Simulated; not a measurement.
# P_Sr in SrO (Fm-3m), charge −1, part 2 of 2

Wanted: the geometry of P_Sr at charge −1 in SrO (Fm-3m), and the states that it brings. We take a cell of 54 host atoms with 1 Sr taken out and 1 P put in.

Plane-wave PAW DFT, r2SCAN; relaxation and single points of a defect supercell at fixed charge in a uniform background.

So far. Step 2 (Relaxation, r2SCAN): Among the atoms that came to bonding distance: O34–P27 1.66 Å (from 2.58).

## Step 3: Single point

Level of this step: plane-wave PAW DFT, r2SCAN; single point of a charged defect supercell on the structure relaxed with r2SCAN; PAW set soft_1.

Defect states can disperse in a cell of this size, so the energy is taken again at a 2×2×2 shifted mesh, on the relaxed structure. This run also reports how far each state near the gap is spread, and the spin density at the nuclei.

The sampling is now a 2×2×2 shifted mesh.

The input, qm1_M2.point/input.yaml:

```yaml
crystal:
  checkpoint: "../qm1_M2.relax.run"
  host: checkpoint
total_charge: -1
basis:
  ecutwfc: 500
  xc_grid: 2
hamiltonian:
  xc: r2scan
  pseudopotentials: { kind: paw, paw: { folder: soft_1 } }
kpoints:
  mp_grid: { grid: [2, 2, 2], shift: [0.5, 0.5, 0.5] }
magnetization:
  spin_polarized: true
  initial_magnetization: 2
  spin_locking: { lock_magnetization: hard }
scf:
  occupations: { method: fermi_dirac, width: 0.01 }
  max_iter: 80
output:
  forces: true
  eigenvalues: true
  charged_corrections:
    epsilon: 3.86
    static_epsilon: 21.43
    defect_position: [0.5, 0.5, 0.5]
  eigenstates: { localisation: true }
  populations: true
  efg: {}
checkpoint:
  read: "../qm1_M2.relax.run"
  write: "../qm1_M2.point.run"
  compress: false
  write_wavefunctions: false
  write_every: 100000
```

Started as:

```bash
dft run input.yaml --threads 4 --pin off --max-ram 15073MiB --backend cpu --events-out ev --progress --plain --runs-dir out
```

Numbers of over 12 decimals in the logs are rounded to 6 here.

The log of the run:

```text
[...]
crystal.checkpoint: the structure is that of <dir>, a `relax` run, at its step 12: its result, under r2scan at a charge of -1 e; 54 atoms read, 0 with a starting moment; crystal.structure_sha256 for this input is
Sr: output.efg is read without spin–orbit coupling, which moves field gradients at and beside such atoms by some per cent and up to a factor of two; PAW files take it under magnetization.noncollinear and magnetization.spin_orbit
[...]
Crystal: 54 atoms, lattice volume = 927.516 Å³
Basis set: ecut = 500 eV, 23505 PW (Γ), exchange–correlation on 160×160×160 points (8 copies of the dense FFT grid, shifted against one another)
Bands: 269, of which v1, the nominal top of the filled ones, is band 214 counted from 1 (213 counted from 0)
Symmetry: 1 space group operations
[...]
k-points: 4 of 8 (time reversal used)
[...]
Stability of the state it starts from, as read at its close in the collinear treatment: not read, because the mixer in use, unlike msr1, does not test its closes by its own steps (another_mixer); its run was given moments
Starting moments: Σ|m| = 2 μB on 54 of 54 sites; this step starts from the density that it was given
[...]
SCF iter   8: F=-108619.242411 eV  HF=-108619.242411 eV  |F-HF|=6.50e-9  |Δ(HF+E_count)|=   2.46e-8  Δρ=1.04e-6 (↑9.96e-7 ↓1.04e-6)  dr2=2.53e-8  dr2_τ=4.04e-10  dr2_m=4.12e-10  M=2.000 μB ∫|m|=2.215 μB  ethr=2.34e-11  ⟨swp⟩=16.6  Hψ=11532  notcnv=0
SCF 1 converged in 8 iterations: F = -108619.242411 eV  dr2 = 2.53e-8
[...]
this state was not tested for a lower state beside it, because the mixer in use, unlike msr1, does not test its closes by its own steps (another_mixer; see scf.mixing.algorithm and scf.lower_state_search)
SCF converged after 8 iterations
Magnetization: 2.0000 μB (215.0000 up, 213.0000 down)
Absolute magnetization: 2.2151 μB (∫|ρ↑−ρ↓|, with the PAW one-centre terms)
[...]
Per-site moments (μB) at R_I (Å): [(2.2180999881919904e-5, 1.059431), (0.00674997, 1.030946), (5.4793823718224776e-5, 1.057577), [... 51 left out ...]
Free energy (F): -108619.242411 eV
[...]
Internal energy: -108619.242411 eV  (E = F + TS)
E sigma→0 (E₀):  -108619.242411 eV
Fermi energy:    9.443664 (↑ 10.075277, ↓ 8.916775) eV
[...]
--- Forces (eV/Å), atoms counted from 1 ---
  atom   1  Sr     0.00333677     0.00527874     0.00298573
  atom   2  O     -0.00459505    -0.01036842    -0.00584952
  [... 8 atoms left out ...]
  atom  11  Sr     0.00089388    -0.00170188     0.00463556
  [... 9 atoms left out ...]
  atom  21  Sr    -0.00218799    -0.00263362    -0.00147960
  [... 5 atoms left out ...]
  atom  27  P      0.00730807     0.01409541     0.00229032
  [... 1 atom left out ...]
  atom  29  Sr     0.00663051    -0.00139231    -0.00035921
  atom  30  O     -0.00476119    -0.01106938    -0.01580506
  [... 3 atoms left out ...]
  atom  34  O     -0.01067477    -0.03500724    -0.00854209
  [... 1 atom left out ...]
  atom  36  O      0.01946911     0.01012438     0.00115678
  [... 9 atoms left out ...]
  atom  46  O     -0.02343853    -0.00414484    -0.00609676
  [... 1 atom left out ...]
  atom  48  O     -0.00251877     0.00160767    -0.00342265
  [... 3 atoms left out ...]
  atom  52  O      0.00240514     0.00520063     0.01335466
  [... 2 atoms left out ...]
  max |Σ_I F_I| component: 1.69e-2 eV/Å
--- PAW observables at the nuclei: V_zz in 10²¹ V/m², potentials from the cell's mean, atoms counted from 1 ---
  [... 20 lines on atoms farther from the defect left out ...]
  atom  11  Sr V_zz =    -3.077267   η = 0.1309   by run symmetry: allowed
            electrostatic potential = -5511.077824 V   contact ρ = 414135.641276 e/Å³   contact ρ_s (e/Å³): all electrons -0.090502, valence -0.087199
  [... 18 lines on atoms farther from the defect left out ...]
  atom  21  Sr V_zz =    -3.039162   η = 0.1562   by run symmetry: allowed
[...]
atom  27  P  V_zz =    +8.089232   η = 0.0028   by run symmetry: allowed
[...]
atom  29  Sr V_zz =    -2.794219   η = 0.6133   by run symmetry: allowed
[...]
atom  30  O  V_zz =    -0.711201   η = 0.9044   by run symmetry: allowed
[...]
atom  34  O  V_zz =    +7.287386   η = 0.0008   by run symmetry: allowed
[...]
atom  36  O  V_zz =    -0.708489   η = 0.8575   by run symmetry: allowed
[...]
atom  46  O  V_zz =    -0.708764   η = 0.9088   by run symmetry: allowed
[...]
atom  48  O  V_zz =    -0.082272   η = 0.2420   by run symmetry: allowed
[...]
atom  52  O  V_zz =    -0.708169   η = 0.8557   by run symmetry: allowed
[...]
--- Charged-cell corrections in eV (Makov–Payne, q = -1.000 e, ε = 3.860 of the electrons, 21.430 with the ions) ---
[...]
E_corr1          = +0.552417  (monopole, q²α_M/2εL)
  F Makov-Payne    = n/a  (the rows are of the electrons' constant alone; dft place-levels tells what screens the charge)
[...]
--- Band table (eV; the first three rows and the last of 8) ---
[...]
[... further k-points left out ...]
--- Löwdin populations: 54 sites ---
  site symbol       q [e]    m [muB]
     0     Sr      8.3342    -0.0001
     1      O      7.3925     0.0061
  [... 8 atoms left out ...]
    10     Sr      8.3338    -0.0008
  [... 9 atoms left out ...]
    20     Sr      8.3339    -0.0008
  [... 5 atoms left out ...]
    26      P      4.8995     1.3276
  [... 1 atom left out ...]
    28     Sr      8.3289    -0.0005
    29      O      7.3421     0.1001
  [... 3 atoms left out ...]
    33      O      6.9591     0.2264
  [... 1 atom left out ...]
    35      O      7.3425     0.0998
  [... 9 atoms left out ...]
    45      O      7.3416     0.1006
  [... 1 atom left out ...]
    47      O      7.3801    -0.0020
  [... 3 atoms left out ...]
    51      O      7.3425     0.0999
  [... 2 atoms left out ...]
  spilling = 0.018286 (of n_electrons = 428.000000)
```

It took 4.7 min on 4 threads of Arm Neoverse V1, shared host; peak memory 6.3 GiB; 17 min of CPU time.

Under r2SCAN at a 2×2×2 shifted mesh the largest force component on this structure is 0.04 eV/Å.

From eigenstates.tsv, first k-point; energies on the run's zero. The participation number counts the atoms that a state is spread over, of 54; bands count from 0.

```
spin  band  energy (eV)  occupation  participation  largest share on  share
down   207        7.211        1.00           15.4               O48   0.11
down   208        7.254        1.00           16.1               O48   0.18
down   209        7.316        1.00           11.6               O24   0.14
down   210        7.318        1.00           10.2               O14   0.15
down   211        7.519        1.00            8.2               O30   0.16
down   212        7.658        1.00            7.6               O46   0.18
down   213       10.176        0.00            3.6               P27   0.50
down   214       10.191        0.00            3.6               P27   0.50
down   215       11.654        0.00           41.6              Sr53   0.04
down   216       11.769        0.00           45.1              Sr53   0.03
down   217       11.793        0.00           47.5              Sr47   0.04
  up   209        7.219        1.00           26.5               O48   0.06
  up   210        7.267        1.00           14.3               O24   0.13
  up   211        7.356        1.00           11.3                O8   0.12
  up   212        7.372        1.00           10.9               O48   0.14
  up   213        8.672        1.00            4.2               P27   0.44
  up   214        8.683        1.00            4.2               P27   0.44
  up   215       11.600        0.00           41.0               Sr9   0.04
  up   216       11.747        0.00           41.4               P27   0.08
  up   217       11.752        0.00           45.5              Sr53   0.03
  up   218       11.915        0.00           10.1               P27   0.28
  up   219       12.241        0.00           44.2              Sr13   0.04
```

Under r2SCAN at the first k-point of a 2×2×2 shifted mesh, the highest filled state is spin up, spread over 4 of 54 atoms, and the lowest empty one, 1.49 eV above it, is spin down, spread over 4 of 54 atoms.

Löwdin populations of the atoms near the centre, and their excess over far atoms of the same element, which can also hold differences between inequivalent host sites (the log counts sites from 0):

```
atom  distance from the centre (Å)  electrons  excess
 P27                          0.97      4.899       -
 O34                          2.63      6.959  -0.419
 O48                          2.78      7.380   0.002
 O30                          2.84      7.342  -0.036
 O36                          2.84      7.342  -0.036
 O46                          2.85      7.342  -0.037
 O52                          2.85      7.342  -0.036
Sr29                          3.56      8.329  -0.003
```

The largest moments in the atoms' spheres: P27 0.25, O34 0.19, O46 0.11, O30 0.11, O36 0.11, O52 0.11 μB.

Isotropic hyperfine couplings from the contact spin densities (Fermi contact term with core polarisation, no dipolar part), the largest:

| atom | isotope | distance from the centre (Å) | contact spin density (e/Å³) | A (MHz) |
| --- | --- | --- | --- | --- |
| P27 | 31P | 0.97 | 1.26 | 168.8 |
| O34 | 17O | 2.63 | 0.457 | -20.5 |
| O46 | 17O | 2.85 | 0.389 | -17.5 |
| O36 | 17O | 2.84 | 0.388 | -17.4 |
| O30 | 17O | 2.84 | 0.386 | -17.3 |
| O52 | 17O | 2.85 | 0.386 | -17.3 |
| Sr17 | 87Sr | 5.20 | 0.208 | -3.0 |
| Sr49 | 87Sr | 5.21 | 0.207 | -3.0 |
| Sr37 | 87Sr | 5.21 | 0.207 | -3.0 |
| Sr5 | 87Sr | 5.20 | 0.206 | -3.0 |

From the caveats of place-levels on the r2SCAN run of this state at a 2×2×2 shifted mesh, each cut to its opening words:

- charge −1 (2 μB): its alignment with the host at atomic sites is doubtful: the cell is too small to show whether the defect's potential has decayed: take a larger one
- charge −1 (2 μB): the far atoms show a dipole or second moment of the defect's charge, for which the correction takes or leaves out 0.083 eV: further moments aren't read, and [...]
- charge −1 (2 μB): flagged: stability check not made

## Step 4: Outcome

| Property | Result |
| --- | --- |
| charge | −1 |
| total moment | 2.00 μB, locked in the input |
| energy over the lowest state of this charge, uncorrected | 0.06 eV |
| energy gained in the first finished relaxation of this state as set up | 3.12 eV, from the randomly displaced start |
| largest displacement from the ideal sites | 0.97 Å |
| neighbours of P27 | O 1.66, O 3.02, O 3.02, O 3.03, O 3.03, Sr 3.11, Sr 3.11, Sr 3.12, Sr 3.13 Å |
| correction by place-levels, image charge and alignment (r2SCAN) | 0.28 eV |
| move of P27 off its site | 0.97 Å |
| highest filled state at the first k-point | spin up, spread over 4 of 54 atoms |
| lowest empty state at the first k-point | 1.49 eV above it, spin down, spread over 4 of 54 atoms |
| largest contact hyperfine coupling | 169 MHz (31P, P27) |

What this shows: At charge −1 the cell relaxes by 3.12 eV from its start (a figure that depends in part on that start) in its first finished relaxation; after the last one (r2SCAN) atoms stand up to 0.97 Å from the ideal sites; at the first k-point the highest filled state is spread over 4 of 54 atoms and the lowest empty one lies 1.49 eV above it. place-levels (r2SCAN) holds charge −1 at 0 μB (lowest) and 2 μB (0.06 eV over the lowest), and puts (0/−1) at 3.12 eV (no change of the lowest state) above the valence top, with a gap of 3.80 eV. Another run of this charge, with another spin or start, lies 0.06 eV lower under r2SCAN at a 2×2×2 shifted mesh, a margin that sampling or further relaxation can turn. The energy fell by 3.116 eV from the randomly displaced start; against the sites as typed, P27 ends farthest off, by 0.97 Å, once the mean shift is taken out. P27 ends 0.97 Å from where it was put, so the defect's name tells the start alone. What this leaves open: r2SCAN makes the gap too small and tends to spread out bound carriers.

[Logs are printed without paths, hosts, clocks, repeated set-up lines and the standing remarks that a program may print on its own settings, such as how far it seeks lower states.]

[Hosts, paths, dates, database ids (printed as entryN), source tags and the programs' standing remarks are cut or masked in the printed files.]

[A defect's name tells the site on which it was built; relaxed atoms can leave that site.]

[For some hosts the program warned that the k-mesh of the response run may be too coarse for force constants and the static dielectric constant; such warnings are not shown here.]
